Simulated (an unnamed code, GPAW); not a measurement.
# Accuracy in the optics of BaAg2AsP (model structure)

Aim: to see which settings the spectrum of BaAg2AsP (model structure) depends on. The structure is a model built here, which may or may not match a known phase. It was built so: 1 of the 2 As atoms of the cell replaced by P in the I4/mmm structure of BaAg2As2. The cell is first relaxed with the unnamed code.

Program: GPAW 26.7.0. Level of theory: DFT, revPBE, plane-wave PAW (GPAW data sets), scalar-relativistic, RPA, optical limit. Results are calculated unless marked as measured.

### 1. The structure

It takes space group I4mm (No. 107, tetragonal). Conventional cell: a = 4.536 Å, b = 4.536 Å, c = 10.709 Å, α = 90.00°, β = 90.00°, γ = 90.00°. Nearest to Ba lie 5 As at 3.44 to 4.11 Å and 5 P at 3.44 to 4.11 Å and 8 Ag at 3.51 Å. Nearest to Ag lie 2 P at 2.68 Å and 2 As at 2.68 Å and 4 Ag at 3.21 Å and 4 Ba at 3.51 Å. As has 1 P at 2.48 Å and 4 Ag at 2.68 Å and 5 Ba at 3.44 to 4.11 Å nearest. P has 1 As at 2.48 Å and 4 Ag at 2.68 Å and 5 Ba at 3.44 to 4.11 Å nearest. 1 of the 2 As atoms of the cell replaced by P in the I4/mmm structure of BaAg2As2. Farther neighbours are not listed.

### 2. Relaxation

The structure was built or cut out here, so it is relaxed before any spectrum is computed.

This step: DFT, revPBE, plane-wave PAW, default files, scalar-relativistic, relaxation (unnamed code).

input.yaml reads:

```yaml
crystal:
  lattice:
    - [-2.2677998, 2.2677998, 5.354619]
    - [2.2677998, -2.2677998, 5.354619]
    - [2.2677998, 2.2677998, -5.354619]
  atoms:
    - { symbol: Ba, position: [0.0, 0.0, 0.0] }
    - { symbol: Ag, position: [0.25, 0.75, 0.5] }
    - { symbol: Ag, position: [0.75, 0.25, 0.5] }
    - { symbol: As, position: [0.3842, 0.3842, 0.0] }
    - { symbol: P, position: [0.6158, 0.6158, 0.0] }
kpoints:
  mp_grid: { grid: [7, 7, 7] }
scf:
  occupations: { method: fermi_dirac, width: 0.05 }
hamiltonian:
  xc: revpbe
output:
  forces: true
  stress: true
  write_density: true
  write_potential: true
  elf: true
  volumetric_format: npy
relax:
  f_tol: 0.02
  max_steps: 50
  cell: {}
```

The run is started by

```sh
$ dft run input.yaml --threads 1 --pin off --max-ram 4096MiB --backend cpu --events-out ev --progress --plain --runs-dir out
```

Numbers of over 12 decimals in the logs are rounded to 6 here.

The log of the run:

```text
Engine: dft, aarch64-unknown-linux-gnu
Pseudopotentials: kind: paw
Pseudopotential: Ba, paw, valence charge 10, recommended cutoff 420 eV (normal), Ba.paw
Pseudopotential: Ag, paw, valence charge 19, recommended cutoff 420 eV (normal), Ag.paw
Pseudopotential: As, paw, valence charge 15, recommended cutoff 420 eV (normal), As.paw
[...]
cell:  # Å, volume = 117.3984 Å³
    - [-2.294271, 2.294271, 5.575872]
    - [2.294271, -2.294271, 5.575872]
    - [2.294271, 2.294271, -5.575872]
  atoms:
    - { symbol: Ba, position: [-0.00213704, -0.00213704, 0] }
    - { symbol: Ag, position: [0.243560, 0.743560, 0.5] }
    - { symbol: Ag, position: [0.743560, 0.243560, 0.5] }
    - { symbol: As, position: [0.394585, 0.394585, 0] }
    - { symbol: P, position: [0.620432, 0.620432, 0] }
[key lines of the parts left out:]
SCF converged after 7 iterations
Free energy (F): -26769.527280 eV
Fermi energy:    11.714220 eV
P = ⅓ Tr σ = -0.0093 GPa (-0.093 kbar)
```

Run time: 2.4 min. Hardware: 1 thread of Arm Neoverse V1, shared host; peak memory 0.5 GiB.

The steps of the relaxation:

| step | energy less that of the first step (eV) | largest force component (eV/Å) | pressure (GPa) | volume (Å³) |
| --- | --- | --- | --- | --- |
| 1 | 0.0000 | 0.4893 | 4.09 | 110.15 |
| 2 | -0.1074 | 0.0974 | -0.58 | 118.70 |
| 3 | -0.1185 | 0.1079 | -0.17 | 117.73 |
| 4 | -0.1260 | 0.0682 | 0.20 | 116.92 |
| 5 | -0.1269 | 0.0348 | -0.02 | 117.43 |
| 6 | -0.1272 | 0.0060 | -0.01 | 117.40 |
| 7* | -0.1287 | 0.0060 | -0.01 | 117.40 |

Relaxation steps marked * repeat the geometry before them on a plane-wave basis chosen anew for their cell, so energy and pressure can jump there.

Forces are held to the 8 operations that the run works with; a distortion that breaks them can't arise in this run.

| conventional cell, symmetrised | before | after | change |
| --- | --- | --- | --- |
| a (Å) | 4.536 | 4.589 | +1.2 % |
| b (Å) | 4.536 | 4.589 | +1.2 % |
| c (Å) | 10.709 | 11.152 | +4.1 % |
| volume (Å³/atom) | 22.03 | 23.48 | +6.6 % |

The atoms that moved most (Å, as changes of fractional coordinates times the final cell):

| atom | dx | dy | dz | length |
| --- | --- | --- | --- | --- |
| As4 | 0.000 | 0.000 | 0.116 | 0.116 |
| Ag2 | 0.000 | 0.000 | -0.072 | 0.072 |
| Ag3 | 0.000 | 0.000 | -0.072 | 0.072 |
| P5 | 0.000 | 0.000 | 0.052 | 0.052 |
| Ba1 | 0.000 | 0.000 | -0.024 | 0.024 |

The relaxed structure:

```xyz
5
Lattice="-2.2943 2.2943 5.5759 2.2943 -2.2943 5.5759 2.2943 2.2943 -5.5759" Properties=species:S:1:pos:R:3 pbc="T T T"
Ba    0.0000    0.0000   -0.0238
Ag    2.2943    0.0000    2.7161
Ag    0.0000    2.2943    2.7161
As    0.0000    0.0000    4.4003
P     0.0000    0.0000    6.9189
```

The relaxation ends with a largest force component of 0.0060 eV/Å and a pressure of -0.01 GPa.

### 3. Ground state

First the ground state: is it a metal or has it a gap?

This step: DFT, revPBE, plane-wave PAW (GPAW data sets), scalar-relativistic, ground state (GPAW 26.7.0).

gs.py reads:

```python
from ase import Atoms
from ase.dft.bandgap import bandgap
from gpaw import GPAW, PW, FermiDirac

atoms = Atoms(['Ba', 'Ag', 'Ag', 'As', 'P'],
              cell=[[-2.29427103, 2.29427103, 5.57587241],
                    [2.29427103, -2.29427103, 5.57587241],
                    [2.29427103, 2.29427103, -5.57587241]],
              scaled_positions=[[0.99786296, 0.99786296, 0.00000000],
                                [0.24356012, 0.74356012, 0.50000000],
                                [0.74356012, 0.24356012, 0.50000000],
                                [0.39458474, 0.39458474, 0.00000000],
                                [0.62043207, 0.62043207, 0.00000000]],
              pbc=[True, True, True])
atoms.calc = GPAW(mode=PW(400), xc='revPBE', kpts={'size': (7, 7, 7), 'gamma': True},
                  occupations=FermiDirac(0.05), maxiter=150, txt='gs.txt')
print('energy (eV)', atoms.get_potential_energy())
print('Fermi level (eV)', atoms.calc.get_fermi_level())
print('valence electrons', atoms.calc.get_number_of_electrons())
print('gap (eV)', bandgap(atoms.calc, output=None)[0])
print('direct gap (eV)', bandgap(atoms.calc, direct=True, output=None)[0])
atoms.calc.write('gs.gpw')
```

The run is started by

```sh
$ OMP_NUM_THREADS=1 python gs.py
```

The log of the run:

```text
__  _  _
 | _ |_)|_||  |
 |__||  | ||/\| - 26.7.0

Versions:
  Python: 3.12.14
  ASE:    3.29.0
  Numpy:  2.5.5
  Scipy:  1.18.1
  Libxc:  7.0.0

Input parameters:
  mode=PW(ecut=400.0),
  kpts=MonkhorstPack(size=(7, 7, 7), gamma=True),
  maxiter=150,
  occupations=Occupations(name='fermi-dirac', width=0.05, fixmagmom=False),
  xc=XC(name='revPBE')

Diagonalizing LCAO Hamiltonian
Converting LCAO to pw mode

       Ba

[...]
|          0 |       -48.011 |     2.000 |
|        ... |               |           |
|         19 |         3.350 |     2.000 |
|         20 |         3.572 |     2.000 |
[...]
|         34 |        12.933 |     0.000 |
|        ... |               |           |
|         36 |        14.489 |     0.000 |

No gap
No difference between direct/indirect transitions

--- standard output ---
energy (eV) -18.152120
Fermi level (eV) 7.794366
valence electrons 54.0
gap (eV) 0.0
direct gap (eV) 0.0
[key lines of the parts left out:]
Converged in 10 steps
Free energy:     -18.161085
dipole moment: (-27.687763, -27.687763, 133.309615)  # |e|*Ang
```

Read-outs, printed or worked out from the files:

- energy: -18.15 eV
- Fermi energy: 7.794 eV
- electrons: 54

There are states at the Fermi level within the smearing, so the occupations stay smeared and the carriers get a Drude term.

### 4. Bands for the response

The response needs many more empty bands than the density does.

This step: DFT, revPBE, plane-wave PAW (GPAW data sets), scalar-relativistic, bands at fixed density (GPAW 26.7.0).

nscf.py reads:

```python
from ase.dft.bandgap import bandgap
from gpaw import GPAW, FermiDirac

calc = GPAW('gs.gpw').fixed_density(kpts={'size': (10, 10, 10), 'gamma': True}, nbands=62, convergence={'bands': 56},
                                    occupations=FermiDirac(0.05), txt='nscf.txt')
print('gap (eV)', bandgap(calc, output=None)[0])
print('direct gap (eV)', bandgap(calc, direct=True, output=None)[0])
calc.write('full.gpw', mode='all')
```

The run is started by

```sh
$ OMP_NUM_THREADS=1 python nscf.py
```

The log of the run:

```text
Diagonalizing LCAO Hamiltonian
Converting LCAO to pw mode
convergence criteria:
- Maximum integral of absolute [eigenst]ate change: 4e-08 eV^2 / valence electron
maximum number of iterations: 150

SCF iterations
|iter     |      energy | eigst |  dens |
|iter:   1||             | +2.83 |       |
|iter:   2||             | +1.62 |       |
|iter:   3||             | +0.47 |       |
[...]
|iter:  11||             | -6.55 |       |
|iter:  12||             | -7.29 |       |
|iter:  13||             | -7.76c|       |
SCF steps: 13
  __  _  _
 | _ |_)|_||  |
 |__||  | ||/\| - 26.7.0

Versions:
  Python: 3.12.14
  ASE:    3.29.0
  Numpy:  2.5.5
  Scipy:  1.18.1
  Libxc:  7.0.0

Input parameters:
  mode=PW(ecut=400.0),
  convergence={'bands': 56},
  gpts=array([30, 30, 30]),
  kpts=MonkhorstPack(size=(10, 10, 10), gamma=True),
  maxiter=150,
  nbands=62,
  occupations=Occupations(name='fermi-dirac', width=0.05, fixmagmom=False),
  parallel={},
  xc=XC(name='revPBE')

--- standard output ---
gap (eV) 0.0
direct gap (eV) 0.0
```

### 5. Dielectric function, RPA

Local fields let the induced charge screen the field inside the cell, which as a rule lowers ε, most along directions where the density is uneven.

This step: DFT, revPBE, plane-wave PAW (GPAW data sets), scalar-relativistic, RPA, optical limit (GPAW 26.7.0).

df.py reads:

```python
from gpaw.response.df import DielectricFunction

df = DielectricFunction('full.gpw', frequencies={'type': 'nonlinear', 'domega0': 0.03, 'omega2': 8},
                        ecut=50,
                        eta=0.05,
                        nbands=56,
                        rate=0.1,
                        txt='df.txt')
for direction in ['x', 'z']:
    df.get_dielectric_function(xc='RPA', direction=direction, filename=f'df_{direction}.csv')
```

The run is started by

```sh
$ OMP_NUM_THREADS=1 python df.py
```

The log of the run:

```text
Using integrator: PointIntegrator
NonLinearFrequencyDescriptor(from 0.000 to 74.322 eV, 512 points)
Nonperiodic BCs:  [False False False]
Using integrator: PointIntegrator
NonLinearFrequencyDescriptor(from 0.000 to 74.322 eV, 512 points)
Nonperiodic BCs:  [False False False]
Using integrator: PointIntegrator

Calculating chi0 body with:
    Ground state adapter containing:
    Number of spins: 1
    Number of kpoints: 1000
    Number of irreducible kpoints: 102
    Number of completely occupied states: 25
    Number of partially occupied states: 29

[...]
Integral kind: spectral function wings

Calculating drude chi0 with:
    Number of frequency points:512
    Plasma frequency decay rate: 0.1 eV

    Ground state adapter containing:
    Number of spins: 1
    Number of kpoints: 1000
    Number of irreducible kpoints: 102
    Number of completely occupied states: 25
    Number of partially occupied states: 29

Symmetries of q_c:
    Direct symmetries (Uq -> q): 8
    Indirect symmetries (TUq -> q): 8
In total 16 allowed symmetries.

102 groups of equivalent kpoints. 89.8% reduction.

Integral kind: intraband
Plasma frequency:
[[1.55-0.j 0.  -0.j 0.  +0.j]
 [0.  -0.j 1.55-0.j 0.  -0.j]
 [0.  +0.j 0.  -0.j 3.4 +0.j]]
```

The Im ε has structure finer than the step of the table below, so its rows give means over 0.5 eV, whole bins alone (the curve runs from 0.305 to 16.3 eV). Peaks (eV: height): E ∥ x 0.65: 12.1, 1.73: 11.8, 2.74: 12.9, 3.94: 10.9, 4.38: 10.9; E ∥ z 0.46: 73.2, 0.65: 63.8, 1.04: 50.3, 1.56: 33.2.

Sum at mesh points, not converged in k. Table of Im ε by photon energy; means over each step:

| photon energy (eV) | E ∥ x | E ∥ z |
| --- | --- | --- |
| 1.0 | 5.59 | 33.8 |
| 1.5 | 7.22 | 25.5 |
| 2.0 | 7.98 | 12.9 |
| 2.5 | 9.00 | 8.95 |
| 3.0 | 10.2 | 9.41 |
| 3.5 | 8.98 | 7.65 |
| 4.0 | 8.87 | 6.73 |
| 4.5 | 9.52 | 5.75 |
| 5.0 | 7.97 | 5.69 |
| 5.5 | 6.12 | 5.26 |
| 6.0 | 5.05 | 4.85 |
| 6.5 | 4.88 | 4.29 |
| 7.0 | 4.31 | 3.80 |
| 7.5 | 3.92 | 3.54 |
| 8.0 | 3.47 | 2.75 |
| 8.5 | 2.80 | 2.32 |
| 9.0 | 2.35 | 1.81 |
| 9.5 | 2.08 | 1.59 |
| 10.0 | 1.60 | 1.42 |
| 10.5 | 1.50 | 1.33 |
| 11.0 | 1.17 | 1.06 |
| 11.5 | 0.939 | 0.887 |
| 12.0 | 0.871 | 0.951 |
| 12.5 | 0.817 | 0.853 |
| 13.0 | 0.795 | 0.697 |
| 13.5 | 0.801 | 0.806 |
| 14.0 | 0.870 | 0.858 |
| 14.5 | 0.820 | 0.787 |
| 15.0 | 0.867 | 0.775 |
| 15.5 | 0.916 | 0.772 |
| 16.0 | 0.912 | 0.792 |

### 6. Fewer bands

The geometry of step 5 again, with the band count changed.

How many empty bands does the window need?

Changes to df.py since step 5:

```diff
@@ -5,6 +5,6 @@
                         eta=0.05,
-                        nbands=56,
+                        nbands=36,
                         rate=0.1,
                         txt='df.txt')
-for direction in ['x', 'z']:
+for direction in ['x']:
     df.get_dielectric_function(xc='RPA', direction=direction, filename=f'df_{direction}.csv')
```

The run is started by

```sh
$ OMP_NUM_THREADS=1 python df.py
```

The log of the run:

```text
Using integrator: PointIntegrator
NonLinearFrequencyDescriptor(from 0.000 to 62.602 eV, 493 points)
Nonperiodic BCs:  [False False False]
Using integrator: PointIntegrator
NonLinearFrequencyDescriptor(from 0.000 to 62.602 eV, 493 points)
Nonperiodic BCs:  [False False False]
Using integrator: PointIntegrator

Calculating chi0 body with:
    Ground state adapter containing:
    Number of spins: 1
    Number of kpoints: 1000
    Number of irreducible kpoints: 102
    Number of completely occupied states: 25
    Number of partially occupied states: 29

[...]
Integral kind: spectral function wings

Calculating drude chi0 with:
    Number of frequency points:493
    Plasma frequency decay rate: 0.1 eV

    Ground state adapter containing:
    Number of spins: 1
    Number of kpoints: 1000
    Number of irreducible kpoints: 102
    Number of completely occupied states: 25
    Number of partially occupied states: 29

Symmetries of q_c:
    Direct symmetries (Uq -> q): 8
    Indirect symmetries (TUq -> q): 8
In total 16 allowed symmetries.

102 groups of equivalent kpoints. 89.8% reduction.

Integral kind: intraband
Plasma frequency:
[[1.55-0.j 0.  -0.j 0.  +0.j]
 [0.  -0.j 1.55-0.j 0.  -0.j]
 [0.  +0.j 0.  -0.j 3.4 +0.j]]
```

The runs together. The Im ε by photon energy; read off at these points:

| photon energy (eV) | base run | fewer bands |
| --- | --- | --- |
| 0.50 | 10.7 | 10.7 |
| 0.65 | 12.1 | 12.1 |
| 1.00 | 4.65 | 4.62 |
| 1.50 | 6.79 | 6.74 |
| 1.73 | 11.7 | 11.5 |
| 2.00 | 8.40 | 8.36 |
| 2.50 | 7.59 | 7.38 |
| 2.74 | 12.9 | 12.4 |
| 3.00 | 10.8 | 10.4 |
| 3.50 | 10.2 | 9.95 |
| 4.00 | 9.95 | 9.81 |
| 4.38 | 10.9 | 10.9 |
| 4.50 | 9.15 | 9.28 |
| 5.00 | 7.75 | 7.97 |
| 5.50 | 6.43 | - |
| 6.00 | 4.82 | - |
| 6.50 | 4.51 | - |
| 7.00 | 4.28 | - |
| 7.50 | 4.06 | - |
| 8.00 | 3.41 | - |
| 8.50 | 2.79 | - |
| 9.00 | 2.26 | - |
| 9.50 | 2.07 | - |
| 10.00 | 1.50 | - |
| 10.50 | 1.51 | - |
| 11.00 | 1.08 | - |
| 11.50 | 0.921 | - |
| 12.00 | 0.860 | - |
| 12.50 | 0.773 | - |
| 13.00 | 0.791 | - |
| 13.50 | 0.802 | - |
| 14.00 | 0.929 | - |
| 14.50 | 0.848 | - |
| 15.00 | 0.868 | - |
| 15.50 | 0.892 | - |
| 16.00 | 0.896 | - |

The most distinct maxima of the Im ε (base run) lie at 0.65, 1.73, 2.74, 3.94 and 4.38 eV, the highest at 2.74 eV. 

### 7. Carrier damping, 0.4 eV

The carriers' scattering rate is a typed number in the Drude term.

Changes to df.py since step 6:

```diff
@@ -5,4 +5,4 @@
                         eta=0.05,
-                        nbands=36,
-                        rate=0.1,
+                        nbands=56,
+                        rate=0.4,
                         txt='df.txt')
```

The run is started by

```sh
$ OMP_NUM_THREADS=1 python df.py
```

The log of the run:

```text
Using integrator: PointIntegrator
NonLinearFrequencyDescriptor(from 0.000 to 74.322 eV, 512 points)
Nonperiodic BCs:  [False False False]
Using integrator: PointIntegrator
NonLinearFrequencyDescriptor(from 0.000 to 74.322 eV, 512 points)
Nonperiodic BCs:  [False False False]
Using integrator: PointIntegrator

Calculating chi0 body with:
    Ground state adapter containing:
    Number of spins: 1
    Number of kpoints: 1000
    Number of irreducible kpoints: 102
    Number of completely occupied states: 25
    Number of partially occupied states: 29

[...]
Integral kind: spectral function wings

Calculating drude chi0 with:
    Number of frequency points:512
    Plasma frequency decay rate: 0.4 eV

    Ground state adapter containing:
    Number of spins: 1
    Number of kpoints: 1000
    Number of irreducible kpoints: 102
    Number of completely occupied states: 25
    Number of partially occupied states: 29

Symmetries of q_c:
    Direct symmetries (Uq -> q): 8
    Indirect symmetries (TUq -> q): 8
In total 16 allowed symmetries.

102 groups of equivalent kpoints. 89.8% reduction.

Integral kind: intraband
Plasma frequency:
[[1.55-0.j 0.  -0.j 0.  +0.j]
 [0.  -0.j 1.55-0.j 0.  -0.j]
 [0.  +0.j 0.  -0.j 3.4 +0.j]]
```

The runs together. The Im ε by photon energy; read off at these points:

| photon energy (eV) | base run | carrier damping, 0.4 eV |
| --- | --- | --- |
| 0.50 | 10.7 | - |
| 0.65 | 12.1 | - |
| 1.00 | 4.65 | - |
| 1.50 | 6.79 | 7.15 |
| 1.73 | 11.7 | 11.9 |
| 2.00 | 8.40 | 8.56 |
| 2.50 | 7.59 | 7.67 |
| 2.74 | 12.9 | 13.0 |
| 3.00 | 10.8 | 10.9 |
| 3.50 | 10.2 | 10.3 |
| 4.00 | 9.95 | 9.97 |
| 4.38 | 10.9 | 10.9 |
| 4.50 | 9.15 | 9.17 |
| 5.00 | 7.75 | 7.76 |
| 5.50 | 6.43 | 6.44 |
| 6.00 | 4.82 | 4.83 |
| 6.50 | 4.51 | 4.51 |
| 7.00 | 4.28 | 4.29 |
| 7.50 | 4.06 | 4.07 |
| 8.00 | 3.41 | 3.42 |
| 8.50 | 2.79 | 2.79 |
| 9.00 | 2.26 | 2.27 |
| 9.50 | 2.07 | 2.08 |
| 10.00 | 1.50 | 1.50 |
| 10.50 | 1.51 | 1.52 |
| 11.00 | 1.08 | 1.08 |
| 11.50 | 0.921 | 0.922 |
| 12.00 | 0.860 | 0.861 |
| 12.50 | 0.773 | 0.773 |
| 13.00 | 0.791 | 0.791 |
| 13.50 | 0.802 | 0.803 |
| 14.00 | 0.929 | 0.930 |
| 14.50 | 0.848 | 0.849 |
| 15.00 | 0.868 | 0.868 |
| 15.50 | 0.892 | 0.892 |
| 16.00 | 0.896 | 0.897 |

[end of part 1 of 2]

[Machine, clock and banner lines and Python warnings are left out of the logs.]

[Logs are printed without paths, hosts, clocks, repeated set-up lines and the standing remarks that a program may print on its own settings, such as how far it seeks lower states.]

[Hosts, paths, dates, database ids (printed as entryN), source tags and the programs' standing remarks are cut or masked in the printed files.]
